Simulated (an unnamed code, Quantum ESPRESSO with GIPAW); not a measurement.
# 77Se and 25Mg NMR of MgSe, calculated

Wanted: NMR shieldings and quadrupolar couplings for each site of MgSe.

Program: Quantum ESPRESSO with GIPAW 8.0dev (patched build). Level of theory: DFT, PBE, plane-wave PAW (pslibrary 1.0.0 recipes), scalar-relativistic, GIPAW; a patched development version of the program. Results are calculated unless marked as measured.

## Step 1: Set-up

The structure is hexagonal, space group P6_3mc (No. 186). The conventional cell has a = 4.221 Å, b = 4.221 Å, c = 6.817 Å, α = 90.00°, β = 90.00°, γ = 120.00°. Se has 4 Mg at 2.57 to 2.58 Å nearest. Nearest to Mg lie 4 Se at 2.57 to 2.58 Å. Farther neighbours and most contacts between anions are not listed.

The cell is a computed entry of the Materials Project; it need not be the form that is stable at ambient conditions.

A relaxation of the atoms beforehand (unnamed code) moved none by more than 0.003 Å.

## Step 2: Self-consistent run

GIPAW is a response on top of the ground state, so the wavefunctions come first. Their errors pass straight into the induced current, hence the tight threshold. No empty states are asked for: the response is solved without them. The mesh has a spacing of 0.25 Å⁻¹ at most. The PAW files were made with ld1.x from the pslibrary 1.0.0 recipes, with GIPAW reconstruction switched on.

scf.in reads:

```
&control
  calculation = 'scf'
  prefix = 'x'
  outdir = './tmp/'
  pseudo_dir = './'
/
&system
  ibrav = 0
  nat = 4
  ntyp = 2
  ecutwfc = 65
  ecutrho = 390
  nbnd = 16
/
&electrons
  conv_thr = 1.0d-10
  mixing_beta = 0.7
  electron_maxstep = 100
/
ATOMIC_SPECIES
  Se 78.971 Se.pbe-n-kjpaw_psl.1.0.0-gipaw.UPF
  Mg 24.305 Mg.pbe-spnl-kjpaw_psl.1.0.0-gipaw.UPF
CELL_PARAMETERS angstrom
  4.22146721 0.00000000 0.00000000
  -2.11073361 3.65589785 0.00000000
  0.00000000 0.00000000 6.81671783
ATOMIC_POSITIONS crystal
  Se 0.33333333 0.66666667 0.37668776
  Se 0.66666667 0.33333333 0.87668776
  Mg 0.33333333 0.66666667 0.99831224
  Mg 0.66666667 0.33333333 0.49831224
K_POINTS automatic
  7 7 4 0 0 0
```

Command:

```
> mpirun -np 2 pw.x -nk 2 -in scf.in > scf.out
```

The log of the run:

```text
using ibrav=0 with symmetry is DISCOURAGED, use correct ibrav instead

     bravais-lattice index     =            0
     lattice parameter (alat)  =       7.9774  a.u.
     unit-cell volume          =     709.9527 (a.u.)^3
     number of atoms/cell      =            4
     number of atomic types    =            2
     number of electrons       =        32.00
     number of Kohn-Sham states=           16
     kinetic-energy cutoff     =      65.0000  Ry
     charge density cutoff     =     390.0000  Ry
     scf convergence threshold =      1.0E-10
     mixing beta               =       0.7000
     number of iterations used =            8  plain     mixing
     Exchange-correlation= SLA-PW-PBX-PBC
                           (   1   4   3   4   0   0   0)
[...]
Se                6.00    78.97100     Se( 1.00)
     Mg               10.00    24.30500     Mg( 1.00)

     12 Sym. Ops. (no inversion) found ( 6 have fractional translation)
[...]
number of k points=    24
[...]
Dense  grid:    92427 G-vectors     FFT dimensions: (  54,  54,  90)

     Smooth grid:    50305 G-vectors     FFT dimensions: (  45,  45,  72)

     Check: negative core charge=   -0.000010

     Initial potential from superposition of free atoms

     starting charge      31.9980, renormalised to      32.0000
     Starting wfcs are   18 randomized atomic wfcs

     Self-consistent Calculation

     iteration #  1     ecut=    65.00 Ry     beta= 0.70
     Davidson diagonalization with overlap
     ethr =  1.00E-02,  avg # of iterations =  2.0

     Threshold (ethr) on eigenvalues was too large:
     Diagonalizing with lowered threshold

     Davidson diagonalization with overlap
     ethr =  6.60E-04,  avg # of iterations =  2.0

     total energy              =    -661.73658716 Ry
     estimated scf accuracy    <       0.19790221 Ry

     iteration #  2     ecut=    65.00 Ry     beta= 0.70
     Davidson diagonalization with overlap
     ethr =  6.18E-04,  avg # of iterations =  4.0

     total energy              =    -661.79629237 Ry
     estimated scf accuracy    <       0.03986378 Ry

     iteration #  3     ecut=    65.00 Ry     beta= 0.70
[...]
total energy              =    -661.80316850 Ry
     estimated scf accuracy    <       0.00084961 Ry

[...]
total energy              =    -661.80367280 Ry
[...]
iteration # 10     ecut=    65.00 Ry     beta= 0.70
     Davidson diagonalization with overlap
     ethr =  8.76E-13,  avg # of iterations =  4.4

     total energy              =    -661.80367280 Ry
     estimated scf accuracy    <          6.0E-10 Ry

     iteration # 11     ecut=    65.00 Ry     beta= 0.70
     Davidson diagonalization with overlap
     ethr =  8.76E-13,  avg # of iterations =  2.0

     End of self-consistent calculation
     [one-electron energies left out]

!    total energy              =    -661.80367280 Ry
     total all-electron energy =    -10522.067801 Ry
     estimated scf accuracy    <          2.4E-11 Ry

     The total energy is the sum of the following terms:
     one-electron contribution =    -237.02261997 Ry
     hartree contribution      =     120.11290259 Ry
     xc contribution           =     -48.19339863 Ry
     ewald contribution        =    -127.89104049 Ry
     one-center paw contrib.   =    -368.80951630 Ry

     convergence has been achieved in  11 iterations
[...]
JOB DONE.
```

It took 27 s on 2 MPI ranks of Arm Neoverse V2, shared host; peak memory 0.28 GiB; 54 s of CPU time.

It converged in 11 cycles to an estimated accuracy of 2e-11 Ry, on 24 irreducible k-points.

## Step 3: Magnetic response

A uniform field breaks periodicity, so gipaw.x applies it as a wave of small q and takes the limit. It solves for the first-order states, builds the induced current and gets the field at each nucleus by Biot–Savart; the PAW spheres add what the smooth waves miss near the nuclei. pawproj makes the reconstruction use the PAW data sets' own projectors.

nmr.in reads:

```
&inputgipaw
  job = 'nmr'
  prefix = 'x'
  tmp_dir = './tmp/'
  restart_mode = 'from_scratch'
  verbosity = 'low'
  q_gipaw = 0.01
  spline_ps = .true.
  conv_threshold = 1.0d-14
  use_nmr_macroscopic_shape = .true.
  pawproj(1) = .true.
  pawproj(2) = .true.
/
```

Command:

```
> mpirun -np 2 gipaw.x -nk 2 -in nmr.in > nmr.out
```

The log of the run:

```text
[banner, memory and clock lines left out]
[a note of our patched build left out]

     Parallelizing q-star over 1 images

     IMPORTANT: XC functional enforced from input :
     Exchange-correlation= PBE
                           (   1   4   3   4   0   0   0)
     Any further DFT definition will be discarded
     Please, verify this is what you really want

     Check: negative core charge=   -0.000010
[...]
projs nearly linearly dependent: l=0  n1,n2= 1, 2  s=  0.99221778
[...]
WARNING: some symmetry operations do not permute x, y and z, so the susceptibility and the shape term are
     wrong: all shieldings move alike (in wurtzite BN nosym gave 13 and 6 ppm more at 3 and 6 points an axis).
     Run pw.x with nosym, and raise the mesh until the susceptibility stays

     alpha_pv=    148.8775 eV

     spline_ps is .false., expect some extrapolation errors

     q-space interpolation up to    78.00 Rydberg

     GIPAW job: nmr
     NMR macroscopic correction: yes
             0.6667          0.0000          0.0000
             0.0000          0.6667          0.0000
             0.0000          0.0000          0.6667
[...]
Computing the magnetic susceptibility     isolve=0    ethr=  0.1000E-13
     Starting from scratch
     k-point #    1 of    12      pool #  1    cpu time:       1.1
     cdiaghg: 5 of 62 basis vectors are nearly dependent and left out; further cases are not reported
[...]
cdiaghg: 4 of 46 basis vectors are nearly dependent and left out; further cases are not reported
     cdiaghg: 4 of 46 basis vectors are nearly dependent and left out; further cases are not reported
[...]
End of magnetic susceptibility calculation

     f-sum rule (1st term):
           -26.3197         -0.0000         -0.0000
            -0.0000        -26.3197          0.0000
             0.0000         -0.0000        -26.3095

     f-sum rule (2nd term):
            -0.4176         -0.0000         -0.0000
            -0.0000         -0.4176          0.0000
             0.0000          0.0000         -0.4171

     f-sum rule (should be   -26.7224):
           -26.7373         -0.0000         -0.0000
            -0.0000        -26.7373          0.0000
             0.0000         -0.0000        -26.7266

[... susceptibilities left out ...]
     Contributions to the NMR chemical shifts: -------------------------------

     Macroscopic shape contribution in ppm:                    7.52
             9.2914          0.0000         -0.0000
             0.0000          9.2914          0.0000
            -0.0000         -0.0000          3.9840

     Core contribution in ppm:

     Atom  1  Se  pos: ( -0.000000  0.577350  0.608266)  core sigma:        2991.47
     Atom  2  Se  pos: (  0.500000  0.288675  1.415653)  core sigma:        2991.47
     Atom  3  Mg  pos: ( -0.000000  0.577350  1.612049)  core sigma:         412.82
     Atom  4  Mg  pos: (  0.500000  0.288675  0.804662)  core sigma:         412.82

     Bare contribution in ppm:

     Atom  1  Se  pos: ( -0.000000  0.577350  0.608266)  bare sigma:          47.90
[...]
Atom  2  Se  pos: (  0.500000  0.288675  1.415653)  bare sigma:          47.90
[...]
Atom  3  Mg  pos: ( -0.000000  0.577350  1.612049)  bare sigma:          92.09
[...]
Atom  4  Mg  pos: (  0.500000  0.288675  0.804662)  bare sigma:          92.09
[...]
Diamagnetic contribution in ppm:

     Atom  1  Se  pos: ( -0.000000  0.577350  0.608266)  dia sigma:         -12.38
[...]
Atom  2  Se  pos: (  0.500000  0.288675  1.415653)  dia sigma:         -12.38
[...]
Atom  3  Mg  pos: ( -0.000000  0.577350  1.612049)  dia sigma:         167.80
[...]
Atom  4  Mg  pos: (  0.500000  0.288675  0.804662)  dia sigma:         167.80
[...]
Paramagnetic contribution in ppm:

     Atom  1  Se  pos: ( -0.000000  0.577350  0.608266)  para sigma:       -1318.45
[...]
Atom  2  Se  pos: (  0.500000  0.288675  1.415653)  para sigma:       -1318.45
[...]
Atom  3  Mg  pos: ( -0.000000  0.577350  1.612049)  para sigma:         166.56
[...]
Atom  4  Mg  pos: (  0.500000  0.288675  0.804662)  para sigma:         166.56
[...]
Paramagnetic US occ-occ contribution in ppm:

     Atom  1  Se  pos: ( -0.000000  0.577350  0.608266)  para_oo sigma:          -7.08
[...]
Atom  2  Se  pos: (  0.500000  0.288675  1.415653)  para_oo sigma:          -7.08
[...]
Atom  3  Mg  pos: ( -0.000000  0.577350  1.612049)  para_oo sigma:          -0.58
[...]
Atom  4  Mg  pos: (  0.500000  0.288675  0.804662)  para_oo sigma:          -0.58
[...]
Paramagnetic US L_R Q_R contribution in ppm:

     Atom  1  Se  pos: ( -0.000000  0.577350  0.608266)  para_lq sigma:         416.27
[...]
Atom  2  Se  pos: (  0.500000  0.288675  1.415653)  para_lq sigma:         416.27
[...]
Atom  3  Mg  pos: ( -0.000000  0.577350  1.612049)  para_lq sigma:        -356.93
[...]
Atom  4  Mg  pos: (  0.500000  0.288675  0.804662)  para_lq sigma:        -356.93
[...]
Total NMR chemical shifts in ppm: ---------------------------------------
     (adopting the Simpson convention for anisotropy and asymmetry)-----------

     Atom  1  Se  pos: ( -0.000000  0.577350  0.608266)  Total sigma:        2125.25
          2119.8192         -0.0000          0.0000
            -0.0000       2119.8192         -0.0000
             0.0000         -0.0000       2136.1187

     Se      1    anisotropy:     16.30    eta:    0.0000
[...]
Atom  2  Se  pos: (  0.500000  0.288675  1.415653)  Total sigma:        2125.25
[... its tensor is left out ...]
     Atom  3  Mg  pos: ( -0.000000  0.577350  1.612049)  Total sigma:         489.27
           493.1179          0.0000          0.0000
             0.0000        493.1179         -0.0000
             0.0000         -0.0000        481.5752

     Mg      3    anisotropy:    -11.54    eta:    0.0000
[...]
Atom  4  Mg  pos: (  0.500000  0.288675  0.804662)  Total sigma:         489.27
[... its tensor is left out ...]
```

Run time: 9.7 min. Hardware: 2 MPI ranks; peak memory 0.28 GiB.

The f-sum rule is met to 0.015 of 26.7 (0.06 %). Converged shieldings require that this miss be small, but a small miss does not prove them. gipaw.x warns that with these symmetry operations the susceptibility and the shape term are unreliable; the other terms are not touched.

From the symmetric part of each tensor, with principal values σ11 ≤ σ22 ≤ σ33: σ_iso is their mean, the span is σ33 − σ11 and the skew 3(σ_iso − σ22)/span. (gipaw.x prints an anisotropy in another convention.)

```tsv
site	atom no.	atoms in cell	σ_iso (ppm)	span (ppm)	skew
Se	1	2	2117.7	21.6	1.00
Mg	3	2	481.7	6.2	-1.00
```

The printed totals hold a macroscopic shape term of 7.5 ppm, which is taken off the shieldings here and below (some reference lines add a sphere's term back, as they say). It is the term of a spherical sample, from the valence susceptibility, a rough estimate, since the susceptibility converges slowly and lacks part of the PAW terms, above all in hexagonal and trigonal cells. Differences within the crystal don't depend on it, but shieldings of different compounds can't be compared to better than a few ppm without it.

An axis of order three or more runs through Se and Mg, so two principal values coincide and the skew is ±1. In this run the largest span is that of Se (site symmetry 3m), with principal values 2110.5, 2110.5 and 2132.1 ppm.

(Continued in part 2 of 2.)

[Banner, clock, file and message-heading lines were taken out of the pw.x and gipaw.x logs.]

[Logs are printed without paths, hosts, clocks, repeated set-up lines and the standing remarks that a program may print on its own settings, such as how far it seeks lower states.]

[Hosts, paths, dates, database ids (printed as entryN), source tags and the programs' standing remarks are cut or masked in the printed files.]

[Where no reference line passes its bar on scatter, no shift is given, so a measured shift of this compound may stand uncompared.]
